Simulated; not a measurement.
# Monolayer T-TiS2, strain +1 %: surface electronic structure, part 2 of 2

How far below the vacuum do the levels of monolayer T-TiS2, strain +1 % lie, and where along the normal do they sit?

DFT, PBEsol, plane-wave PAW, scalar-relativistic; PAW set soft_1.

So far: Starting point; Relaxation; Bands by layer.

## Step 3: Bands by layer (continued)

A(k,E), middle over k along the path and E. Zero: valence-band maximum.

Ten even steps from '0' (0.01 eV⁻¹) to '9' (1.89 eV⁻¹), each cell a mean:
```
444333455310001344421100012344
111222111000000011111100011111
333333332100000112344444433333
999987554432223456677888899999
555555555654345532222222223555
111112233357875443322221233211
000000000012431111122222210000
000000000122112110000000000000
000001101221112221110000000000
000110011100000101122211110000
221101111000000010000111122222
333222211111111112111222222233
011232222345554322223332222110
011111222221111221221000000110
221123343210001134321111111122
122211001122222110111000000111
000000000000000000000111111000
000000000000000000000000000000
000000000000000000000000000000
000000000000000000000000000000
000000000000000000000000000000
000000000000000000000000000000
```
Columns: k along the path (Å⁻¹) from 0 to 2.88; rows upwards: E (eV) from -7.62 to 3.2.

Peaks of A(k,E) at the labelled points: for each region the eleven nearest the zero at most, each over 6 % of that point's highest, and the highest may be left out; weight and spread sum the levels within three half widths or 0.3 eV, so near peaks share levels. Peaks of the spectral function, the first 40 of 53 rows:

```csv
point,weight on,E (eV),A (1/eV),weight near the peak,rms spread of levels (eV)
K,total,-4.12,4.379,3,0.069
K,total,-2.3,3.93,3,0.115
K,total,1,1.93,1,0
K,total,1.62,3.385,2,0
K,total,3.28,3.251,2,0
K,top,-4.12,1.248,0.863,0.07
K,top,-2.32,1.125,0.914,0.121
K,top,1.02,0.102,0.043,0
K,top,1.64,0.258,0.151,0
K,top,3.28,0.435,0.269,0
K,middle,-4.14,0.9,0.592,0.059
K,middle,-2.28,1.106,0.714,0.066
K,middle,1.02,1.367,0.711,0
K,middle,1.62,2.495,1.487,0
K,middle,3.28,1.943,1.193,0
Γ,total,-4.5,1.661,1,0
Γ,total,-2.9,3.265,2,0
Γ,total,-1.22,1.79,1,0
Γ,total,0.02,3.908,4,0.209
Γ,total,0.4,3.939,4,0.209
Γ,total,1.22,1.907,1,0
Γ,top,-4.5,0.417,0.254,0
Γ,top,-2.9,0.57,0.345,0
Γ,top,-1.22,0.518,0.297,0
Γ,top,0,1.238,0.836,0.131
Γ,top,1.22,0.301,0.157,0
Γ,middle,-4.5,0.628,0.377,0
Γ,middle,-2.9,1.425,0.879,0
Γ,middle,-1.22,0.334,0.167,0
Γ,middle,0.42,2.398,1.565,0.109
Γ,middle,1.2,0.881,0.456,0
M,total,-5.18,1.671,1,0
M,total,-3.98,1.744,1,0
M,total,-2.74,3.345,2,0.012
M,total,-1.78,2.213,2,0.169
M,total,-1.5,2.165,2,0.169
M,total,0.18,1.725,1,0
M,total,1.46,2.109,2,0.17
M,total,1.74,2.1,2,0.17
M,top,-5.18,0.469,0.28,0
```

The DOS has structure finer than the step of the table below, so its rows give means over 0.5 eV, whole bins alone (the curve runs from -15.2 to 5.86 eV). Peaks (eV: height): total -11.84: 7.57, -4.04: 5.50, -2.74: 8.49, 1.56: 7.08; S 3p -4.04: 4.28, -2.74: 5.36, -2.34: 2.32, -1.74: 3.43; Ti 3d -2.74: 2.89, 0.76: 2.70, 1.56: 5.83, 3.06: 2.38; S 3s -11.84: 6.74; Ti 4s -13.24: 0.281, -12.94: 0.292, -12.64: 0.260, -12.24: 0.206.

* holds the states left over by the projection beside any projected weight of its own. The DOS by E, zero at the valence-band maximum; means over each step; values in states/eV/cell:

```csv
E (eV),total,S 3p,Ti 3d,S 3s,Ti 4s,Ti 4p*
-14.5,0,0,0,0,0,0
-14.0,9.3e-5,0,0,5.1e-5,4.0e-5,0
-13.5,0.300,0.00548,4.8e-4,0.171,0.122,4.8e-4
-13.0,0.736,0.0193,0.00309,0.466,0.243,0.00344
-12.5,1.10,0.0334,0.0251,0.830,0.205,0.00776
-12.0,5.22,0.0621,0.414,4.59,0.110,0.0348
-11.5,0.645,0.00640,0.0529,0.579,0.00173,0.00526
-11.0,0,0,0,0,0,0
-10.5,0,0,0,0,0,0
-10.0,0,0,0,0,0,0
-9.5,0,0,0,0,0,0
-9.0,0,0,0,0,0,0
-8.5,0,0,0,0,0,0
-8.0,0,0,0,0,0,0
-7.5,0,0,0,0,0,0
-7.0,0,0,0,0,0,0
-6.5,0,0,0,0,0,0
-6.0,0,0,0,0,0,0
-5.5,0.0289,0.0194,0.00539,3.1e-4,0.00344,2.7e-4
-5.0,0.839,0.572,0.155,0.0137,0.0891,0.00961
-4.5,1.76,1.23,0.340,0.0520,0.111,0.0258
-4.0,4.26,3.24,0.718,0.121,0.0965,0.0867
-3.5,1.46,1.02,0.318,0.0418,0.0513,0.0243
-3.0,4.22,2.76,1.32,0.0454,0.0327,0.0607
-2.5,3.96,2.69,1.10,0.0853,0.0248,0.0549
-2.0,2.15,1.74,0.309,0.0496,0.0140,0.0410
-1.5,2.78,2.30,0.370,0.0432,0.0101,0.0508
-1.0,1.86,1.64,0.183,0.0125,0.00135,0.0236
-0.5,0.629,0.537,0.0798,0.00294,0.00128,0.00813
0.0,0.312,0.100,0.195,0.00610,0.00317,0.00712
0.5,2.38,0.381,1.88,0.0330,0.0228,0.0551
1.0,2.05,0.382,1.61,0.00687,0.0103,0.0380
1.5,5.79,0.993,4.69,0.00413,0.0385,0.0624
2.0,1.55,0.249,1.26,0.00169,0.0252,0.0133
2.5,0.0401,0.0129,0.0234,0.00107,2.0e-5,0.00267
3.0,2.74,0.897,1.58,0.102,0.00189,0.165
3.5,3.52,1.35,1.92,0.113,0.00229,0.138
4.0,1.69,0.554,0.949,0.110,0.0109,0.0661
4.5,0.00529,0.00163,0.00295,3.9e-4,9.4e-5,2.3e-4
5.0,0.00742,1.3e-4,6.2e-5,6.7e-4,0.00105,0.00550
5.5,0.368,0.00569,0.00299,0.0185,0.0330,0.308
```

This run's widths, added to any smearing of the DOS itself: Gaussian 0.1 eV, Lorentzian 0.1 eV plus 0.05 an eV of depth. Intensity against binding energy, zero at the valence-band maximum; values in % of the maximum within 13 eV:

```csv
binding energy (eV),21.2 eV,150 eV,1486.7 eV,9251.7 eV
-1,0.714,0.688,0.385,0.164
0,4.20,4.02,1.67,0.416
1,35.5,29.6,14.3,2.45
2,40.0,35.7,16.9,4.15
3,67.7,66.6,24.6,5.20
4,64.5,58.6,28.6,8.57
5,15.6,14.6,7.35,2.85
6,1.71,1.78,1.20,0.693
7,0.714,0.935,0.959,0.748
8,0.409,0.801,1.19,1.07
9,0.269,0.992,1.90,1.83
10,0.191,1.83,4.05,4.00
11,-,6.54,15.4,15.3
12,-,41.0,97.9,98.0
13,-,10.8,27.3,27.9
14,-,2.52,6.26,6.37
15,-,0.958,2.27,2.28
```

Maxima picked by a test of local sharpness, so broad peaks and shoulders can be missing; peaks within 0.45 eV of a curve's cut are left out. Valence peaks, by row:

```csv
photon energy (eV),binding energy (eV),height (% of the maximum within 13 eV),main shell,its share (%)
21.2,4.019,65.67,S 3p,81.96
21.2,2.768,100,S 3p,68.37
21.2,1.718,56.85,S 3p,87.02
21.2,0.8685,39.74,S 3p,89.67
21.2,-0.0315,4.426,S 3p,71.62
150,11.92,42.05,S 3s,84.78
150,4.019,59.65,S 3p,66.97
150,2.768,100,S 3p,50.74
150,1.718,48.86,S 3p,75.14
150,0.8685,32.94,S 3p,80.29
150,-0.0315,4.356,S 3p,54.03
1487,11.92,100,S 3s,98.37
1487,3.969,29.04,S 3p,75.19
1487,2.768,35.76,S 3p,78.06
1487,1.718,23.95,S 3p,84.33
1487,0.8685,15.85,S 3p,91.83
9252,11.92,100,S 3s,98.76
9252,3.969,8.763,S 3s,54.03
9252,2.768,7.458,S 3p,45.7
9252,1.768,5.358,S 3s,48.01
```

From the valence-band maximum. Table of planar mean, electrostatic potential by z:

```csv
z (Å),"planar mean, electrostatic potential (eV)"
0.0,5.89
0.5,5.89
1.0,5.89
1.5,5.89
2.0,5.89
2.5,5.89
3.0,5.89
3.5,5.89
4.0,5.89
4.5,5.89
5.0,5.88
5.5,5.82
6.0,5.56
6.5,4.25
7.0,-1.61
7.5,-6.53
8.0,-6.91
8.5,-8.12
9.0,-9.81
9.5,-7.18
10.0,-7.11
10.5,-5.74
11.0,0.917
11.5,4.89
12.0,5.69
12.5,5.85
13.0,5.88
13.5,5.89
14.0,5.89
14.5,5.89
15.0,5.89
15.5,5.89
16.0,5.89
16.5,5.89
17.0,5.89
17.5,5.89
```

Shapes are the site's partial DOS without matrix elements, which overweights lines from ligand s bands. The intensity by emission energy less the core level's binding energy, zero at the valence-band maximum; read off at these points; values in % of the unpolarised maximum:

```csv
emission energy less the core level's binding energy (eV),S K-beta,"S K-beta, E along x","S K-beta, E along y","S K-beta, E along z","S L2,3",Ti L-alpha
-15.00,0.394,0.379,0.379,0.425,2.07,0.352
-14.50,0.466,0.438,0.438,0.522,3.19,0.477
-14.00,0.589,0.533,0.533,0.702,5.80,0.703
-13.50,0.816,0.705,0.705,1.04,13.1,1.18
-13.00,1.14,0.985,0.985,1.46,26.1,2.37
-12.50,1.48,1.31,1.31,1.83,51.6,5.98
-12.00,1.62,1.44,1.44,1.98,98.2,12.5
-11.50,1.31,1.19,1.19,1.55,51.6,7.83
-11.00,1.04,0.997,0.997,1.14,15.3,2.82
-10.50,0.999,0.989,0.989,1.02,6.73,1.39
-10.00,1.06,1.07,1.07,1.04,3.78,0.907
-9.50,1.19,1.22,1.22,1.14,2.43,0.710
-9.00,1.39,1.43,1.43,1.30,1.70,0.637
-8.50,1.66,1.72,1.72,1.53,1.26,0.635
-8.00,2.04,2.14,2.14,1.85,0.971,0.688
-7.50,2.59,2.74,2.74,2.30,0.779,0.803
-7.00,3.45,3.69,3.69,2.98,0.646,1.01
-6.50,4.89,5.31,5.31,4.06,0.557,1.39
-6.00,7.73,8.59,8.59,5.99,0.510,2.19
-5.50,14.7,17.0,17.0,10.2,0.566,4.84
-5.00,30.9,36.1,36.1,20.5,1.12,13.6
-4.50,56.2,61.6,61.6,45.5,2.51,27.3
-4.00,80.9,84.2,84.2,74.3,4.67,42.8
-3.50,72.5,72.9,72.9,71.6,2.37,37.1
-3.00,90.9,91.2,91.2,90.3,2.29,79.2
-2.74,99.9,102,102,95.8,3.37,99.0
-2.50,93.2,94.6,94.6,90.3,3.51,72.1
-2.00,80.5,77.0,77.0,87.5,2.45,32.0
-1.50,78.8,73.3,73.3,89.8,2.00,27.2
-1.00,61.7,49.5,49.5,86.2,0.822,16.7
-0.50,34.2,27.6,27.6,47.3,0.321,8.61
0.00,14.2,13.0,13.0,16.6,0.205,4.28
0.50,7.18,6.59,6.59,8.35,0.133,1.55
1.00,4.49,4.13,4.13,5.19,0.115,0.919
```

Sums over each group's atoms; left-over states aren't shared out by site. Site centres, by row:

```csv
group,element,shell,occupied states,centre of occupied part (eV),centre up to the window's top (eV)
layer 1,S,3s,1.777,-11.51,-10.72
layer 1,S,3p,4.484,-2.807,-1.67
layer 2,Ti,4s,0.5591,-9.346,-7.783
layer 2,Ti,3d,2.712,-3.747,0.3614
layer 3,S,3s,1.777,-11.51,-10.72
layer 3,S,3p,4.484,-2.807,-1.67
```

Window up to 5.9 eV. Shell moments, by row:

```csv
element,shell,occupied states an atom,centre of occupied part (eV),rms width of occupied part (eV),centre up to the window's top (eV),rms width up to the window's top (eV)
S,3s,1.777,-11.51,2.282,-10.72,4.016
S,3p,4.484,-2.807,1.438,-1.67,2.584
Ti,4s,0.5591,-9.346,4.342,-7.783,5.794
Ti,4p*,0.2196,-3.93,3.17,1.895,4.285
Ti,3d,2.712,-3.747,2.775,0.3614,3.086
```

Recipe: projected DOS times atomic cross section and asymmetry factor (linear light, 0° from the polarisation), occupied states only, Fermi edge at 300 K, a Lorentzian width of 0.1 eV growing by 0.05 eV per eV of binding energy, and a resolution of 0.1 eV. Each atom is damped by exp[−depth/(λ cos θ)], θ = 0° from the normal, λ from the universal curve. Curves are cut 10 eV under the photon energy, above any shell that the free atom's threshold puts out of reach, or at the lower edge of the window: 10.9 eV at 21.2 eV, 15.3 eV at 150 eV, 15.3 eV at 1486.7 eV and 15.3 eV at 9251.7 eV. A star in tables and legends marks shells that hold the states left over by the projection (0.9 % of the filled ones), a stand-in for orbitals that the files don't project on. Matrix elements of the solid and inelastic losses aren't modelled, nor non-dipole terms, which matter above 3 keV.

How the area divides among the shells (%):

```csv
shell,21.2 eV,150 eV,1486.7 eV,9251.7 eV
S 3s,0.0,21.1,64.8,90.1
S 3p,79.0,49.2,30.1,5.1
Ti 4s,0.2,0.6,2.3,4.6
Ti 3d,20.8,28.9,2.7,0.1
```

Regions along c: top from 10.0 to 14.3 Å, middle from 8.3 to 9.5 Å.

States with weight above 0.08 nearest the zero at K of the zone, within the window kept, -5.2 to 3.3 eV (levels that the program groups as degenerate share a row):

```csv
E (eV),"weight, total","weight, top","weight, middle"
-4.16,2.00,0.54,0.47
-4.01,1.00,0.33,0.12
-2.52,1.00,0.39,0.06
-2.28,2.00,0.53,0.66
1.00,1.00,0.04,0.71
1.63,2.00,0.15,1.49
3.28,2.00,0.27,1.19
```

States with weight above 0.08 nearest the zero at Γ of the zone, within the window kept, -5.2 to 3.3 eV (levels that the program groups as degenerate share a row):

```csv
E (eV),"weight, total","weight, top","weight, middle"
-4.49,1.00,0.25,0.38
-2.90,2.00,0.34,0.88
-1.21,1.00,0.30,0.17
0.00,2.00,0.74,0.12
0.42,2.00,0.09,1.45
1.22,1.00,0.16,0.46
```

States with weight above 0.08 nearest the zero at M of the zone, within the window kept, -5.2 to 3.3 eV (levels that the program groups as degenerate share a row):

```csv
E (eV),"weight, total","weight, top","weight, middle"
-5.18,1.00,0.28,0.22
-3.97,1.00,0.34,0.14
-2.74,1.00,0.23,0.29
-2.72,1.00,0.25,0.36
-1.80,1.00,0.32,0.21
-1.46,1.00,0.33,0.12
0.18,1.00,0.15,0.50
1.43,1.00,0.01,0.91
1.77,1.00,0.03,0.81
```

The largest force component on a free atom is 0.050 eV/Å, a little over the usual target of 0.03 eV/Å.

## Step 4: What came out

| Item | Value |
| --- | --- |
| ionisation potential | 5.89 eV |
| electron affinity (Kohn–Sham) | 5.71 eV |

What this shows: The valence top of monolayer T-TiS2, strain +1 % lies 5.89 eV below the vacuum and the lowest empty level 5.71 eV. The gap on the path is indirect, from Γ to M. At 21.2 eV the valence spectrum has its highest listed peaks within 10.5 eV at 0.9 eV (S 3p), 1.7 eV (S 3p), 2.8 eV (S 3p) and 4.0 eV (S 3p). At 1486.7 eV the valence spectrum has its highest listed peaks within 13 eV at 2.8 eV (S 3p), 4.0 eV (S 3p) and 11.9 eV (S 3s). The shell named is the one with most of the intensity, cross sections included, not always the one with most states there. In the main run, from 1486.7 eV towards hard X-rays the S 3s share grows by 25 points, as its cross section falls more slowly with photon energy than those of the shells it gains on. The strain counts from the parent's lattice, not from this functional's own. The affinity uses the Kohn–Sham gap, which is too small, so the true affinity is lower and the true ionisation potential usually higher.

Wall times of the underlying runs (TiS2, 3 atoms, cutoff 420 eV), all on 4 threads of Intel Xeon Platinum 8259CL at 2.50GHz (Skylake/Cascade Lake), shared host:

| run | level | k-mesh | wall time |
| --- | --- | --- | --- |
| relaxation of atoms | PBEsol+D3(BJ) | 6×6×1 | 2.4 s |
| SCF, states at listed k-points and DOS | PBEsol | 12×12×1 | 3.8 s |

[Logs are printed without paths, hosts, clocks, repeated set-up lines and the standing remarks that a program may print on its own settings, such as how far it seeks lower states.]

[Hosts, paths, dates, database ids (printed as entryN), source tags and the programs' standing remarks are cut or masked in the printed files.]

[Maps of the electrostatic potential energy from the program leave out the sawtooth potential of an applied field or a dipole correction, so their vacuum need not be flat; work functions include it.]
